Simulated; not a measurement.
# H_N in GaN (P6_3mc), charge 0, part 2 of 2

Aim: the structure, spin and electronic states of H_N in GaN (P6_3mc) with charge 0. The model is a cell of 72 host atoms with 1 N taken out and 1 H put in.

Plane-wave PAW DFT, r2SCAN and PBEsol; relaxation and single points of a defect supercell.

So far: Starting point; Relaxation, r2SCAN.

## Step 3: Single point

Level of this step: plane-wave PAW DFT, r2SCAN; single point of a neutral defect supercell on the structure relaxed with r2SCAN; PAW set soft_1.

Defect states can disperse in a cell of this size, so the energy is taken again at a 2×2×2 shifted mesh, on the relaxed structure. This run also reports how far each state near the gap is spread.

The sampling is now a 2×2×2 shifted mesh.

Contents of q0.point/input.yaml:

```yaml
crystal:
  checkpoint: "../q0.relax.run"
  host: checkpoint
basis:
  ecutwfc: 500
  xc_grid: 2
hamiltonian:
  xc: r2scan
  pseudopotentials: { kind: paw, paw: { folder: soft_1 } }
kpoints:
  mp_grid: { grid: [2, 2, 2], shift: [0.5, 0.5, 0.5] }
scf:
  occupations: { method: fermi_dirac, width: 0.01 }
  max_iter: 80
output:
  forces: true
  eigenvalues: true
  charged_corrections:
    epsilon: [5.83, 5.83, 6.02]
    static_epsilon: [10.1, 10.1, 11.19]
    defect_position: [0.555556, 0.444444, 0.437947]
  eigenstates: { localisation: true }
  populations: true
  band_densities: [{ bands: [v1, v1] }, { bands: [c1, c1] }]
  write_density: true
  write_potential: true
  volumetric_format: npy
checkpoint:
  read: "../q0.relax.run"
  write: "../q0.point.run"
  compress: false
  write_wavefunctions: false
  write_every: 100000
```

The run is started by

```bash
$ dft run input.yaml --threads 4 --pin off --max-ram 15073MiB --backend cpu --events-out ev --progress --plain --runs-dir out
```

Numbers of over 12 decimals in the logs are rounded to 6 here.

Log:

```text
[...]
crystal.checkpoint: the structure is that of <dir>, a `relax` run, at its step 12: its result, under r2scan at a charge of 0 e; 72 atoms read, 0 with a starting moment; crystal.structure_sha256 for this input is
[...]
Crystal: 72 atoms, lattice volume = 818.845 Å³
Basis set: ecut = 500 eV, 20899 PW (Γ), exchange–correlation on 144×144×160 points (8 copies of the dense FFT grid, shifted against one another)
Bands: 394, of which v1, the nominal top of the filled ones, is band 322 counted from 1 (321 counted from 0)
Symmetry: 1 space group operations
[...]
k-points: 4 of 8 (time reversal used)
[...]
SCF iter   8: F=-149976.848261 eV  HF=-149976.848261 eV  |F-HF|=9.60e-10  |Δ(HF+E_count)|=   4.20e-8  Δρ=1.12e-6  dr2=9.29e-9  dr2_τ=6.01e-10  ethr=1.55e-11  ⟨swp⟩=8.0  Hψ=8277  notcnv=0
SCF 1 converged in 8 iterations: F = -149976.848261 eV  dr2 = 9.29e-9
[...]
SCF converged after 8 iterations
Free energy (F): -149976.848261 eV
[...]
Internal energy: -149976.848261 eV  (E = F + TS)
E sigma→0 (E₀):  -149976.848261 eV
Fermi energy:    11.473430 eV
[...]
--- Forces (eV/Å), atoms counted from 1 ---
  atom   1  Ga     0.01717593     0.02423078    -0.04476270
  atom   2  Ga    -0.04631979     0.02609647     0.01803969
  [... 23 atoms left out ...]
  atom  26  Ga     0.08407015    -0.00983888    -0.02793844
  atom  27  N      0.00449669    -0.04147010     0.00334583
  atom  28  N     -0.02573578    -0.02896225    -0.04844097
  [... 4 atoms left out ...]
  atom  33  Ga     0.03011515    -0.10770633    -0.02008752
  atom  34  Ga    -0.03599961    -0.05384787     0.05863998
  atom  35  H     -0.08800783     0.17188784     0.11977629
  atom  36  N     -0.01037929     0.00612539     0.02041051
  [... 6 atoms left out ...]
  atom  43  N      0.03329644    -0.04625815     0.00715536
  [... 14 atoms left out ...]
  atom  58  Ga     0.09781773    -0.07422124    -0.00268127
  [... 5 atoms left out ...]
  atom  64  N     -0.01564369     0.01066780    -0.04401613
  [... 8 atoms left out ...]
  max |Σ_I F_I| component: 1.66e-3 eV/Å
--- Band table (eV) ---
[...]
[... further k-points left out ...]
--- Löwdin populations: 72 sites ---
  site symbol       q [e]
     0     Ga     12.1496
     1     Ga     12.1377
  [... 23 atoms left out ...]
    25     Ga     12.2153
    26      N      5.8039
    27      N      5.7977
  [... 4 atoms left out ...]
    32     Ga     12.4537
    33     Ga     12.2101
    34      H      1.1699
    35      N      5.8003
  [... 6 atoms left out ...]
    42      N      5.8047
  [... 14 atoms left out ...]
    57     Ga     12.4705
  [... 5 atoms left out ...]
    63      N      5.7915
  [... 8 atoms left out ...]
  spilling = 0.001727 (of n_electrons = 644.000000)
--- Band densities, each state counted as filled ---
  window                                       electrons  max residual (eV)  cut levels
  bands: [v1, v1]                               2.000000             2.5e-9           0
  bands: [c1, c1]                               2.000000             1.7e-4           0
```

Run time: 2.8 min. Hardware: 4 threads of Arm Neoverse V2, shared host; peak memory 7.2 GiB.

Reading the cycles: dr2 is the Hartree energy of the density residual (eV), the measure of convergence; HF is the Harris–Foulkes estimate of the energy, which meets the free energy F at convergence.

Under r2SCAN at a 2×2×2 shifted mesh the largest force component on this structure is 0.17 eV/Å, so it isn't at rest in these settings.

From eigenstates.tsv, first k-point; energies on the run's zero. The participation number counts the atoms that a state is spread over, of 72; bands count from 0.

| spin | band | energy (eV) | occupation | participation | largest share on | share |
| --- | --- | --- | --- | --- | --- | --- |
| both | 316 | 8.725 | 2.00 | 42.6 | N63 | 0.04 |
| both | 317 | 8.782 | 2.00 | 42.0 | N31 | 0.05 |
| both | 318 | 8.801 | 2.00 | 43.1 | N44 | 0.04 |
| both | 319 | 8.998 | 2.00 | 43.7 | N67 | 0.04 |
| both | 320 | 9.052 | 2.00 | 42.7 | N52 | 0.04 |
| both | 321 | 10.301 | 2.00 | 10.1 | Ga58 | 0.20 |
| both | 322 | 12.578 | 0.00 | 15.6 | Ga34 | 0.15 |
| both | 323 | 12.939 | 0.00 | 24.7 | Ga58 | 0.11 |
| both | 324 | 13.649 | 0.00 | 47.9 | Ga58 | 0.07 |
| both | 325 | 14.133 | 0.00 | 62.7 | Ga34 | 0.02 |
| both | 326 | 14.158 | 0.00 | 62.7 | N39 | 0.03 |

Under r2SCAN at the first k-point of a 2×2×2 shifted mesh, the highest filled state is spread over 10 of 72 atoms, and the lowest empty one, 2.28 eV above it, is spread over 16 of 72 atoms.

Valence electrons by atom (Löwdin), nearest atoms first, with the excess over far atoms of the same element, which can also hold differences between inequivalent host sites (the log counts sites from 0):

| atom | distance from the centre (Å) | electrons | excess |
| --- | --- | --- | --- |
| H35 | 1.14 | 1.170 | - |
| Ga58 | 1.76 | 12.470 | 0.320 |
| Ga33 | 1.84 | 12.454 | 0.303 |
| Ga34 | 2.06 | 12.210 | 0.059 |
| Ga26 | 2.14 | 12.215 | 0.064 |
| N64 | 3.04 | 5.791 | -0.027 |
| N28 | 3.08 | 5.798 | -0.021 |
| N36 | 3.12 | 5.800 | -0.018 |

Smooth density of the highest filled band in the ac plane at fractional y = 0.444, through the centre, with atoms of Ga and N within 0.45 Å of it.

Ten even steps from '0' (0.00 Å⁻³) to '9' (0.16 Å⁻³), each cell a mean:
```
000000000000000000000001000
000000000000000000000000000
000000000000000000000000000
000000000000000000000000000
000000000000000000000000000
000000000000000000000000000
000000000000000000000000000
000000000000000000000000000
000000000000000000000000000
000000000000000000000000000
000000000001110000000000000
000000000012320012210000000
000001110001210124430024121
100012220000000257631049452
000000000000013578631012011
000000000000024687520000000
000000000000023224210000000
000000000000001001000000000
000000000000000100000000000
000000000000000000000000000
000000000000000000000000000
000000000000000000000000000
000000000000000000000000000
000000000000000000000000000
```
Columns run along a (9.5 Å), rows up along c (10.4 Å). Atoms in or near the plane, at fractional coordinates: Ga at (0.23, 0.25), N at (0.22, 0.44), Ga at (0.22, 0.75), N at (0.23, 0.94), Ga at (0.58, 0.26), Ga at (0.55, 0.75), N at (0.56, 0.94), Ga at (0.90, 0.25), N at (0.89, 0.43), Ga at (0.89, 0.74), N at (0.89, 0.93).

Smooth density of the lowest empty band in the ac plane at fractional y = 0.444, through the centre, with atoms of Ga and N within 0.45 Å of it.

Ten even steps from '0' (-0.003 Å⁻³) to '9' (0.057 Å⁻³), each cell a mean:
```
000001210000001110000000110
000001320000001210000001210
000001110000001100000001110
000000000000000000000000000
000000001000000000000000000
000000001000000000000000000
000000000000000000000000000
000000000000000000000000000
000000000000000000000000000
000000000011110000000000000
011000000135431011111000000
111100110269951112221001100
111112751269941112321014421
111133981146531112321027441
011111220123221123321012111
000000000011112233221000000
000000000000111112211000000
000000000000010111100000000
000000000000000110000000000
000000000000000000000000000
000000000000000000000000000
000000000000000000000000000
000000000000000000000000000
000000000000000000000000000
```
Columns run along a (9.5 Å), rows up along c (10.4 Å). Atoms in or near the plane, at fractional coordinates: Ga at (0.23, 0.25), N at (0.22, 0.44), Ga at (0.22, 0.75), N at (0.23, 0.94), Ga at (0.58, 0.26), Ga at (0.55, 0.75), N at (0.56, 0.94), Ga at (0.90, 0.25), N at (0.89, 0.43), Ga at (0.89, 0.74), N at (0.89, 0.93).

Valence density in the ac plane at fractional y = 0.444, through the centre, with atoms of Ga and N within 0.45 Å of it. It is the smooth field of the valence electrons, not physical close to the nuclei.

Ten steps, logarithmic in the rise over the least value, from '_' (0 e/Å³) to '@' (30 e/Å³), each cell a mean:
```
........--==++==::........--==++==::........--======::
..____..--++++==::..____..--++++==--..____..--++++==--
______..::--==--::______..::====--::______..::====--::
________..::::::..________..::::::..________..::::::..
________::++++--..________::==++--..________::====--..
..__....==@@@@##::........==%%@@##::..____..==%%@@**::
........--##%%++::........--##%%**::........==%%@@**::
..........::::::............::--::....::......----::..
......______________....____________........__________
______________________________________________________
____________________......____________________________
..........::::::........::..________..........::::::..
......::--==++==::..........______..........--======::
..__..::==++++==::..______________..........--++++==::
______..::====--..______________....______..::====--::
________..::::::..__________..::::..________..::::::..
________..==++--..________..==##**--..______..==++--..
..____..--%%@@##--....__..::**@@%%==..____..--%%@@##--
........--##%%**::..........==**++::........--##@@##::
..........::--::..............................::--::..
__....______________....______________....____________
______________________________________________________
______________________________________________________
..........::::::............::::::............::::::..
```
Columns run along a (9.5 Å), rows up along c (10.4 Å). Atoms in or near the plane, at fractional coordinates: Ga at (0.23, 0.25), N at (0.22, 0.44), Ga at (0.22, 0.75), N at (0.23, 0.94), Ga at (0.58, 0.26), Ga at (0.55, 0.75), N at (0.56, 0.94), Ga at (0.90, 0.25), N at (0.89, 0.43), Ga at (0.89, 0.74), N at (0.89, 0.93).

## Step 4: Single point, PBEsol

PBEsol on the same structure is run to see how far the result rests on the functional, though not on the errors that semilocal functionals share.

Contents of q0.pbesol/input.yaml:

```yaml
crystal:
  checkpoint: "../q0.relax.run"
  host: checkpoint
basis:
  ecutwfc: 420
  xc_grid: 2
hamiltonian:
  xc: pbesol
  pseudopotentials: { kind: paw, paw: { folder: soft_1 }, xc_functional: pbe }
kpoints:
  mp_grid: { grid: [2, 2, 2], shift: [0.5, 0.5, 0.5] }
scf:
  occupations: { method: fermi_dirac, width: 0.01 }
  max_iter: 80
output:
  forces: true
  eigenvalues: true
  charged_corrections:
    epsilon: [5.83, 5.83, 6.02]
    static_epsilon: [10.1, 10.1, 11.19]
    defect_position: [0.555556, 0.444444, 0.437947]
checkpoint:
  write: "../q0.pbesol.run"
  compress: false
  write_wavefunctions: false
  write_every: 100000
```

Log:

```text
[...]
Crystal: 72 atoms, lattice volume = 818.845 Å³
Basis set: ecut = 420 eV, 15995 PW (Γ), exchange–correlation on 128×128×144 points (8 copies of the dense FFT grid, shifted against one another)
Bands: 394, of which v1, the nominal top of the filled ones, is band 322 counted from 1 (321 counted from 0)
Symmetry: 1 space group operations
[...]
k-points: 4 of 8 (time reversal used)
[...]
SCF iter   1: F=—  HF=-148076.133749 eV  |F-HF|=—  |Δ(HF+E_count)|=         —  Δρ=1.02e-1  dr2=7.33e1  ethr=3.10e-3  ⟨swp⟩=4.5  Hψ=5087  notcnv=0  defer=34
[...]
SCF iter   5: F=—  HF=-148055.768864 eV  |F-HF|=—  |Δ(HF+E_count)|=   7.99e-2  Δρ=1.66e-3  dr2=1.89e-2  ethr=1.80e-5  ⟨swp⟩=2.0  Hψ=2622  notcnv=0  defer=178
[...]
Internal energy: -148055.779302 eV  (E = F + TS)
E sigma→0 (E₀):  -148055.779302 eV
Fermi energy:    11.354816 eV
[...]
--- Forces (eV/Å), atoms counted from 1 ---
  atom   1  Ga     0.02516824     0.02340124    -0.04488193
  atom   2  Ga    -0.03720483     0.03262938     0.03073597
  [... 23 atoms left out ...]
  atom  26  Ga     0.17183536    -0.06241132    -0.04433089
  atom  27  N      0.01798228    -0.03755014    -0.01621080
  atom  28  N     -0.03390527    -0.00449530    -0.04783347
  [... 4 atoms left out ...]
  atom  33  Ga    -0.01106287    -0.12680107     0.01826762
  atom  34  Ga    -0.01769148     0.03118607     0.03280527
  atom  35  H     -0.08135990     0.20628092     0.08403258
  atom  36  N      0.00165836    -0.01137416     0.01466050
  [... 6 atoms left out ...]
  atom  43  N      0.04051516    -0.03318099    -0.01137042
  [... 14 atoms left out ...]
  atom  58  Ga     0.04328835    -0.10401698     0.04852648
  [... 5 atoms left out ...]
  atom  64  N     -0.00424913     0.01508462    -0.07567043
  [... 8 atoms left out ...]
  max |Σ_I F_I| component: 2.10e-5 eV/Å
--- Band table (eV) ---
[...]
[... further k-points left out ...]
[key lines of the parts left out:]
SCF converged after 11 iterations
Free energy (F): -148055.779302 eV
```

Wall time 99 s (4 threads); peak memory 5.4 GiB.

Under PBEsol at a 2×2×2 shifted mesh the largest force component on this structure is 0.21 eV/Å, so it isn't at rest in these settings. Filled and empty levels lie 1.56 eV apart.

From the caveats of place-levels on the r2SCAN run of this state at a 2×2×2 shifted mesh, each cut to its opening words:

- charge 0: its displacements don't fall off away from the defect: farther atoms stand 0.027 Å off the host's places

## Step 5: Outcome

```yaml
charge: 0
total_moment: none, the run has no spin polarisation
energy_gained_in_the_first_finished_relaxation_of_this_state_as_set_up: 3.39 eV, from the randomly displaced start
largest_displacement_from_the_ideal_sites_r2scan: 1.14 Å
neighbours_of_h35_r2scan: Ga 1.64, Ga 1.71, N 2.52, N 2.55, N 2.59, N 2.62 Å
move_of_h35_off_its_site: 1.14 Å
highest_filled_state_at_the_first_k_point: spread over 10 of 72 atoms
lowest_empty_state_at_the_first_k_point: 2.28 eV above it, spread over 16 of 72 atoms
```

**Reading.** At charge 0 the cell relaxes by 3.39 eV from its start (a figure that depends in part on that start) in its first finished relaxation; after the last one (r2SCAN) atoms stand up to 1.14 Å from the ideal sites; at the first k-point the highest filled state is spread over 10 of 72 atoms and the lowest empty one lies 2.28 eV above it. place-levels (r2SCAN) holds charge 0 at 0 μB, and puts (+1/0) at 1.49 eV (no change of the lowest state) and (0/−1) at 2.90 eV (with band filling) above the valence top, with a gap of 2.35 eV. The energy fell by 3.385 eV from the randomly displaced start; against the sites as typed, H35 ends farthest off, by 1.14 Å, once the mean shift is taken out. H35 ends 1.14 Å from where it was put, so the defect's name tells the start alone. Under r2SCAN at a 2×2×2 shifted mesh the largest force component on this structure is 0.17 eV/Å, so it isn't at rest in these settings. Limits: r2SCAN makes the gap too small and tends to spread out bound carriers; force components of up to 0.17 eV/Å remain in a run at the final settings.

[Logs are printed without paths, hosts, clocks, repeated set-up lines and the standing remarks that a program may print on its own settings, such as how far it seeks lower states.]

[Hosts, paths, dates, database ids (printed as entryN), source tags and the programs' standing remarks are cut or masked in the printed files.]

[A defect's name tells the site on which it was built; relaxed atoms can leave that site.]

[For some hosts the program warned that the k-mesh of the response run may be too coarse for force constants and the static dielectric constant; such warnings are not shown here.]
